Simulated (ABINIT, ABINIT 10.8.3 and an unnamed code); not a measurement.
# BN (P6_3/mmc): Bethe-Salpeter spectra with ABINIT

Aim: the absorption spectrum of BN (P6_3/mmc) with electron-hole interaction, and what each part of the kernel does.

Calculated with ABINIT 10.8.3 and the unnamed code; PBE and many-body steps on it, plane waves.

## (1) Starting point

The structure is hexagonal, space group P6_3/mmc (No. 194). Conventional cell: a = 2.504 Å, b = 2.504 Å, c = 6.661 Å, α = 90.00°, β = 90.00°, γ = 120.00°. Nearest to B lie 3 N at 1.45 Å. Nearest to N lie 3 B at 1.45 Å. Farther neighbours and most contacts between anions are not listed.

Structure file:

```cif
data_structure
_symmetry_space_group_name_H-M 'P6_3/mmc'
_symmetry_Int_Tables_number 194
_cell_length_a 2.5040
_cell_length_b 2.5040
_cell_length_c 6.6612
_cell_angle_alpha 90.000
_cell_angle_beta 90.000
_cell_angle_gamma 120.000
_cell_volume 36.17
loop_
_atom_site_label
_atom_site_type_symbol
_atom_site_symmetry_multiplicity
_atom_site_Wyckoff_symbol
_atom_site_fract_x
_atom_site_fract_y
_atom_site_fract_z
_atom_site_occupancy
B1 B 2 c 0.33333 0.66667 0.25000 1
N1 N 2 d 0.33333 0.66667 0.75000 1
```

The cell and positions come from the Crystallography Open Database and are kept as given unless a step says otherwise.

## (2) Empty states on the mesh, 6×6×4 mesh, 86 bands

This step: ABINIT 10.8.3; DFT, PBE, plane waves, norm-conserving pseudopotentials.

The sums over transitions need many empty states on a uniform mesh; this step solves for them.

File run.abi:

```
acell 3*1.0 Angstrom
rprim 
  2.503989999987 0.000000000003 0.000000000000
  -1.251994999996 2.168518950810 0.000000000000
  0.000000000000 0.000000000000 6.661200000000
ntypat 2
znucl 5 7
natom 4
typat 1 1 2 2
xred 
  0.333333333333 0.666666666667 0.250000000000
  0.666666666667 0.333333333333 0.750000000000
  0.333333333333 0.666666666667 0.750000000000
  0.666666666667 0.333333333333 0.250000000000
pp_dirpath "pseudos"
pseudos "B.upf, N.upf"
ecut 36
ngkpt 6 6 4
nshiftk 1
shiftk 0 0 0
kptopt 1
chksymbreak 0
irdden 1
istwfk *1
nband 86
prtvol 0
optdriver 6
gwr_task "HDIAGO"
paral_kgb 0
occopt 1
indata_prefix "in"
outdata_prefix "out"
tmpdata_prefix "tmp"
```

Run with:

```console
$ OMP_NUM_THREADS=1 mpirun -n 8 abinit run.abi > log
```

What it wrote:

```text
.Version 10.8.3 of ABINIT. v10.8.2 released Aug 2026.

 Symmetries : space group P6_3/m m c (#194); Bravais hP (primitive hexag.)
[... echo of the input left out ...]
== DATASET  1 ==================================================================
-   mpi_nproc: 8, omp_nthreads: 1 (-1 if OMP is not activated)

--- !DatasetInfo
iteration_state: {dtset: 1, }
dimensions: {natom: 4, nkpt: 21, mband: 86, nsppol: 1, nspinor: 1, nspden: 1, mpw: 2542, }
cutoff_energies: {ecut:  36.0, pawecutdg:  -1.0, }
[...]
Indirect band gap semiconductor
 Fundamental gap:     4.314 (eV)
   VBM:     2.782 (eV) at k: [ 3.3333E-01,  3.3333E-01,  5.0000E-01]
   CBM:     7.096 (eV) at k: [ 5.0000E-01,  0.0000E+00,  0.0000E+00]
 Direct gap:         4.670 (eV) at k: [ 3.3333E-01,  3.3333E-01,  5.0000E-01]

== END DATASET(S) ==============================================================
================================================================================

 -outvars: echo values of variables after computation  --------
           etotal      0.0000000000E+00
            nband          86
             nkpt          21
          spgroup         194
 [... the other variables as echoed above ...]

 Calculation completed.
```

Run time: 71 s. Hardware: 8 MPI ranks of Arm Neoverse N1, shared host; peak memory 3.2 GiB; 9.4 min of CPU time.

Numbers from this step:

```yaml
gap: 4.314 eV
k_of_the_valence_top: 0.3333, 0.3333, 0.5
k_of_the_conduction_bottom: 0.5, 0, 0
least_direct_gap: 4.670 eV
k_points_computed: 21
lowest_point_of_the_top_converged_band_above_the_valence_top: 76.5560 eV
```

On this mesh the gap is 4.314 eV.

The density comes from a self-consistent run that is not shown.

## (3) Screening, 6×6×4 mesh, 78 bands, screening to 149.7 eV

The RPA dielectric matrix is built and inverted for each q.

This step: RPA screening on PBE, plane waves, norm-conserving pseudopotentials.

Changes to run.abi since step 2:

```diff
@@ -22,10 +22,11 @@
 chksymbreak 0
-irdden 1
 istwfk *1
-nband 86
-prtvol 0
-optdriver 6
-gwr_task "HDIAGO"
-paral_kgb 0
 occopt 1
+irdwfk 1
+optdriver 3
+nband 78
+ecuteps 5.5
+inclvkb 2
+awtr 1
+symchi 1
 indata_prefix "in"
```

What it wrote:

```text
.Version 10.8.3 of ABINIT. v10.8.2 released Aug 2026.

 Symmetries : space group P6_3/m m c (#194); Bravais hP (primitive hexag.)
[... echo of the input left out ...]
== DATASET  1 ==================================================================
-   mpi_nproc: 8, omp_nthreads: 1 (-1 if OMP is not activated)

--- !DatasetInfo
iteration_state: {dtset: 1, }
dimensions: {natom: 4, nkpt: 21, mband: 78, nsppol: 1, nspinor: 1, nspden: 1, mpw: 2542, }
cutoff_energies: {ecut:  36.0, pawecutdg:  -1.0, }
[...]
--------------------------------------------------------------------------------
[... chi0 elements left out ...]
 For q-point:  0.000010 0.000020 0.000030
  dielectric constant =   4.2302
  dielectric constant without local fields =   4.5477

  Average fulfillment of the sum rule on Im[epsilon] for q-point    1 :     79.62  [%]
[... wings left out ...]
  q-point number  2        q = ( 0.166667, 0.000000, 0.000000) [r.l.u.]
--------------------------------------------------------------------------------
[... chi0 elements left out ...]
  Average fulfillment of the sum rule on Im[epsilon] for q-point    2 :     87.31  [%]

 [... 19 further q-points ...]
```

It took 51 s on 8 MPI ranks; peak memory 1.2 GiB; 6.8 min of CPU time.

Numbers from this step:

```
ε∞ with local fields, on this mesh, along the program's q direction : 4.230
the same without local fields                                       : 4.548
plasma frequency                                                    : 24.70 eV
plane waves in the screening matrix                                 : 151
```

Local fields lower ε∞ by 7 %. On a Γ-centred mesh this coarse the value itself is usually too large, while a short band sum pulls it down.

## (4) Self-energy, 6×6×4 mesh, 78 bands, screening to 149.7 eV

The self-energy is evaluated for the states that the input lists, and the levels follow from it, in one-shot runs by the linearised quasiparticle equation.

This step: G0W0 on PBE, plane waves, norm-conserving pseudopotentials.

Changes to run.abi since step 3:

```diff
@@ -25,8 +25,19 @@
 irdwfk 1
-optdriver 3
+optdriver 4
 nband 78
+gwcalctyp 0
+ecutsigx 36
+symsigma 1
+nkptgw 3
+kptgw 
+  0.3333333333 0.3333333333 0.5000000000
+  0.5000000000 0.0000000000 0.0000000000
+  0.0000000000 0.0000000000 0.0000000000
+bdgw 
+  7 10
+  7 10
+  7 10
 ecuteps 5.5
-inclvkb 2
-awtr 1
-symchi 1
+irdscr 1
+ppmodel 1
 indata_prefix "in"
```

What it wrote:

```text
.Version 10.8.3 of ABINIT. v10.8.2 released Aug 2026.

 Symmetries : space group P6_3/m m c (#194); Bravais hP (primitive hexag.)
[... echo of the input left out ...]
== DATASET  1 ==================================================================
-   mpi_nproc: 8, omp_nthreads: 1 (-1 if OMP is not activated)

--- !DatasetInfo
iteration_state: {dtset: 1, }
dimensions: {natom: 4, nkpt: 21, mband: 78, nsppol: 1, nspinor: 1, nspden: 1, mpw: 2542, }
cutoff_energies: {ecut:  36.0, pawecutdg:  -1.0, }
[...]
Band     E0 <VxcDFT>   SigX SigC(E0)      Z dSigC/dE  Sig(E)    E-E0       E
[...]
9   8.056  -8.607  -4.485  -3.679   0.855  -0.170  -8.228   0.380   8.436
       10  13.045 -13.671  -7.109  -4.686   0.805  -0.243 -12.162   1.509  14.554

== END DATASET(S) ==============================================================
================================================================================

 -outvars: echo values of variables after computation  --------
           etotal      0.0000000000E+00
            nband          78
             nkpt          21
          spgroup         194
 [... the other variables as echoed above ...]

 Calculation completed.
```

Elapsed: 11 s, on 8 MPI ranks; peak memory 1.2 GiB; 89 s of CPU time.

Numbers from this step:

```yaml
g0w0_gap_on_the_points_computed: 5.710 eV
starting_gap_on_the_mesh: 4.314 eV
k_of_the_valence_top: 0.3333, 0.3333, 0.5
k_of_the_conduction_bottom: 0.5, 0, 0
least_direct_g0w0_gap_on_the_computed_points: 6.195 eV
```

The gap on the mesh goes from 4.31 eV to 5.71 eV, a correction of +1.40 eV.

The gap opens by 1.396 eV; the next steps shift the empty bands rigidly by 1.396 eV. The least direct G0W0 gap is 6.195 eV, so this shift leaves the direct transitions −0.13 eV off.

## (5) Excitons

Optical absorption needs the electron-hole interaction, solved here in a basis of vertical transitions on the mesh.

This step: Bethe-Salpeter equation on PBE with a scissors shift, plane waves, norm-conserving pseudopotentials.

Changes to run.abi since step 4:

```diff
@@ -25,19 +25,17 @@
 irdwfk 1
-optdriver 4
-nband 78
-gwcalctyp 0
-ecutsigx 36
-symsigma 1
-nkptgw 3
-kptgw 
-  0.3333333333 0.3333333333 0.5000000000
-  0.5000000000 0.0000000000 0.0000000000
-  0.0000000000 0.0000000000 0.0000000000
-bdgw 
-  7 10
-  7 10
-  7 10
-ecuteps 5.5
+optdriver 99
+bs_calctype 1
+mbpt_sciss 1.396 eV
+bs_loband 4
+nband 11
+bs_exchange_term 1
+bs_coulomb_term 11
+bs_coupling 0
+bs_algorithm 1
+bs_freq_mesh 0 12 0.1 eV
+zcut 0.15 eV
+ecuteps 4
+ecutwfn 18
+inclvkb 2
 irdscr 1
-ppmodel 1
 indata_prefix "in"
```

What it wrote:

```text
.Version 10.8.3 of ABINIT. v10.8.2 released Aug 2026.

 Symmetries : space group P6_3/m m c (#194); Bravais hP (primitive hexag.)
[... echo of the input left out ...]
== DATASET  1 ==================================================================
-   mpi_nproc: 8, omp_nthreads: 1 (-1 if OMP is not activated)

--- !DatasetInfo
iteration_state: {dtset: 1, }
dimensions: {natom: 4, nkpt: 21, mband: 11, nsppol: 1, nspinor: 1, nspden: 1, mpw: 924, }
cutoff_energies: {ecut:  18.0, pawecutdg:  -1.0, }
electrons: {nelect:   1.60000000E+01, charge:   0.00000000E+00, occopt:   1.00000000E+00, tsmear:   1.00000000E-02, }

 Exciton: Calculation of dielectric properties by solving the Bethe-Salpeter equation
 in frequency domain and reciprocal space on a transitions basis set.
 Based on a program developed by L. Reining, V. Olevano, F. Sottile,
 S. Albrecht, and G. Onida. Incorporated in ABINIT by M. Giantomassi.

.Using double precision arithmetic ; gwpc =  8

[... cell and pseudopotentials left out ...]
--------------------------------------------------------------------------------

 ==== K-mesh for the wavefunctions ====
 Number of points in the irreducible wedge :    21
[... list of points left out ...]
 Together with 24 symmetry operations and time-reversal symmetry
 yields   144 points in the full Brillouin Zone.

 ==== Q-mesh for the screening function ====
 Number of points in the irreducible wedge :    21
[... list of points left out ...]
 Together with 24 symmetry operations and time-reversal symmetry
 yields   144 points in the full Brillouin Zone.

 vcoul_init : cutoff-mode = AUXILIARY_FUNCTION
 q-points for optical limit:   1
     1)      0.000010    0.000020    0.000030
 setmesh: FFT mesh size selected  =    12x   12x   36
          total number of points  =         5184

 ==== Fundamental parameters for the solution of the Bethe-Salpeter equation: ====
 Algorithm: Direct diagonalization.
 Dimension of the v, W matrices,  npweps  = 83
 Cutoff for the wavefunctions,    npwwfn  = 883
 Number of k-points in the IBZ,   nkibz   = 21
 Highest empty band included,     nband   = 11
 === Spin UP ===
 Number of resonant transitions          2160
 Lowest occupied state                   4
 Highest occupied state                  8
 Lowest unoccupied state                 9
 Highest unoccupied state                11
 Minimum frequency [eV]           Emin    =   0.00
 Maximum frequency [eV]           Emax    =  12.00
 Frequency step [eV]              dE      =   0.10
 Lorentzian broadening [eV]       eta     =   0.15
 RPA L0 with KS energies and KS wavefunctions
 Scissors operator energy [eV] =          1.40
 Local fields effects (v term) included
 Excitonic effects (W term) included
 Full W_GG' included
 W is read from an external SCR file
 Resonant-only calculation (Hermitian case)

 Calculating epsilon_Macro(q-->0,w), along the following directions:
 q = (  0.652202  0.000000  0.000000) [r.l.u.]
 q = (  0.000000  0.652202  0.000000) [r.l.u.]
 q = (  0.000000  0.000000  2.003418) [r.l.u.]
 q = (  0.753098 -0.376549  0.000000) [r.l.u.]
 q = (  0.000000  0.652202  0.000000) [r.l.u.]
 q = (  0.000000  0.000000  2.003418) [r.l.u.]
 Number of electrons calculated from density =   15.9895; Expected =   16.0000
 average of density, n =  0.065507
 r_s =    1.5389
 omega_plasma =   24.6889 [eV]

. Writing resonant excitonic Hamiltonian on file out_BSR; file size=   0.03 [Gb].
 Direct diagonalization of the resonant excitonic Hamiltonian, Matrix size= 2160
. Using LAPACK sequential version.
 Excitonic eigenvalues in eV up to n=   32
   5.19324   5.19722   5.28401   5.29225   5.46876   5.47820   5.50144   5.51156
   5.52003   5.58480   5.59059   5.68618   5.69782   5.73054   5.75128   5.75208
   5.75765   5.76812   5.77664   5.78394   5.78433   5.84137   5.84475   5.86877
   5.86963   5.88992   5.89176   5.92943   5.93068   5.93580   6.05131   6.05665

 First excitonic eigenvalue=    5.19 [eV]
 Last  excitonic eigenvalue=   21.00 [eV]

 GW  direct gap       6.07  0.00 [eV]
 EXC direct gap       5.19  0.00 [eV]
 EXC binding energy   0.87  0.00 [eV]

 Excitonic eigenvalues up to the GW energy gap [eV]
  1 (  5.19  0.00)
  2 (  5.20  0.00)
  3 (  5.28  0.00)
  4 (  5.29  0.00)
  5 (  5.47  0.00)
  6 (  5.48  0.00)
[...]
32 (  6.06  0.00)
 33 (  6.06  0.00)
 34 (  6.06  0.00)

 Macroscopic dielectric function:
 omega [eV] <KS_RPA_nlf>  <GW_RPA_nlf>  <BSE>
   0.0000   3.2031   0.0000   2.8314   0.0000   3.1472   0.0000
   0.1000   3.2036   0.0016   2.8317   0.0008   3.1477   0.0014
   0.2000   3.2052   0.0032   2.8325   0.0017   3.1491   0.0028
   0.3000   3.2078   0.0048   2.8339   0.0025   3.1515   0.0043
   0.4000   3.2115   0.0064   2.8359   0.0034   3.1548   0.0057
   0.5000   3.2163   0.0080   2.8384   0.0042   3.1590   0.0071
   0.6000   3.2221   0.0097   2.8415   0.0051   3.1643   0.0086
   0.7000   3.2291   0.0114   2.8452   0.0060   3.1705   0.0101
   0.8000   3.2373   0.0131   2.8495   0.0069   3.1778   0.0117
   0.9000   3.2466   0.0149   2.8543   0.0078   3.1861   0.0133

 Writing KS-RPA macroscopic dielectric function without local fields to file: out_RPA_NLF_MDF
 Writing GW-RPA macroscopic dielectric function without local fields to file: out_GW_NLF_MDF
 Writing EXC Macroscopic dielectric function to file: out_EXC_MDF

== END DATASET(S) ==============================================================
================================================================================

 -outvars: echo values of variables after computation  --------
           etotal      0.0000000000E+00
            nband          11
             nkpt          21
          spgroup         194
 [... the other variables as echoed above ...]

 Calculation completed.
```

Wall time 1.9 min (8 MPI ranks); peak memory 0.66 GiB; 15 min of CPU time.

This step gave:

- direct gap of the transition levels: 6.065 eV
- transitions in the window: 2160
- first strong exciton (over a fiftieth of the strongest listed): 5.193 eV
- lowest state: 5.193 eV
- binding of the lowest state below the direct gap: 0.8722 eV
- Coulomb term of one mesh cell: 0.5577 eV

The binding is 1.6 times the screened Coulomb term of one mesh cell (0.56 eV), so it is not shown settled.

The lowest state lies at 5.193 eV, 0.872 eV under the direct gap.

Lines within 3 meV are set at the lowest of them, and the highest group, which the list may cut short, is left out. Lines of the exciton spectrum (strongest = 100):

| position (eV) | oscillator strength, relative |
| --- | --- |
| 5.193 | 22 |
| 5.197 | 74 |
| 5.284 | 100 |
| 5.292 | 78 |
| 5.469 | 8.1 |
| 5.478 | 0.0 |
| 5.501 | 0.2 |
| 5.512 | 1.1 |
| 5.520 | 0.8 |
| 5.585 | 0.1 |
| 5.591 | 0.0 |
| 5.686 | 1.7 |
| 5.698 | 0.1 |
| 5.731 | 2.6 |

The ε₂ has structure finer than the step of the table below, so its rows give means over 0.5 eV, whole bins alone (the curve runs from 0 to 11.9 eV). Peaks (eV: height): BSE 5.30: 6.64, 6.10: 8.98, 6.80: 7.00, 10.00: 3.98; no electron-hole interaction 6.20: 5.09, 7.10: 8.71, 7.90: 8.57, 11.40: 2.58; Kohn-Sham, no shift 4.80: 5.08, 5.70: 8.70, 6.50: 8.51, 10.60: 2.59.

Mean over the three Cartesian directions of q; broadening 0.15 eV; transition window only. Limits: finite bands, cutoff and mesh; coarse k mesh; exciton not shown settled in the k mesh. Table of ε₂ by photon energy; means over each step:

| photon energy (eV) | BSE | no electron-hole interaction | Kohn-Sham, no shift |
| --- | --- | --- | --- |
| 0.5 | 0.00713 | 0.00422 | 0.00803 |
| 1.0 | 0.0149 | 0.00872 | 0.0169 |
| 1.5 | 0.0239 | 0.0137 | 0.0275 |
| 2.0 | 0.0354 | 0.0197 | 0.0414 |
| 2.5 | 0.0514 | 0.0271 | 0.0619 |
| 3.0 | 0.0755 | 0.0369 | 0.0959 |
| 3.5 | 0.117 | 0.0509 | 0.165 |
| 4.0 | 0.203 | 0.0725 | 0.375 |
| 4.5 | 0.471 | 0.110 | 2.19 |
| 5.0 | 2.89 | 0.193 | 3.37 |
| 5.5 | 4.42 | 0.489 | 4.59 |
| 6.0 | 6.94 | 3.02 | 5.82 |
| 6.5 | 6.09 | 2.81 | 6.33 |
| 7.0 | 4.90 | 5.84 | 2.89 |
| 7.5 | 1.86 | 5.06 | 1.26 |
| 8.0 | 0.715 | 6.42 | 0.520 |
| 8.5 | 0.496 | 2.26 | 0.536 |
| 9.0 | 0.680 | 1.06 | 0.890 |
| 9.5 | 1.36 | 0.467 | 1.73 |
| 10.0 | 3.21 | 0.615 | 2.27 |
| 10.5 | 1.56 | 0.953 | 2.40 |
| 11.0 | 1.11 | 1.93 | 2.15 |
| 11.5 | 1.34 | 2.32 | 1.75 |

(Part 1 of 3 ends here.)

[Paths, hosts, dates, memory and timing lines, banners, echoed tables and standing remarks are left out of the program output.]

[Logs are printed without paths, hosts, clocks, repeated set-up lines and the standing remarks that a program may print on its own settings, such as how far it seeks lower states.]

[Runs of the session that timed out or met a known fault of the program may be left out.]

[Hosts, paths, dates, database ids (printed as entryN), source tags and the programs' standing remarks are cut or masked in the printed files.]

[G0W0 gaps are taken among the corrected bands and points alone; a level outside them can change the order at an edge.]

[Where the unnamed code stands beside ABINIT at settings called matched, ABINIT's density can come from a denser mesh and the files from another edition; pairs whose starting gaps differed by over 0.03 eV were left out, so agreement reads better than it is.]
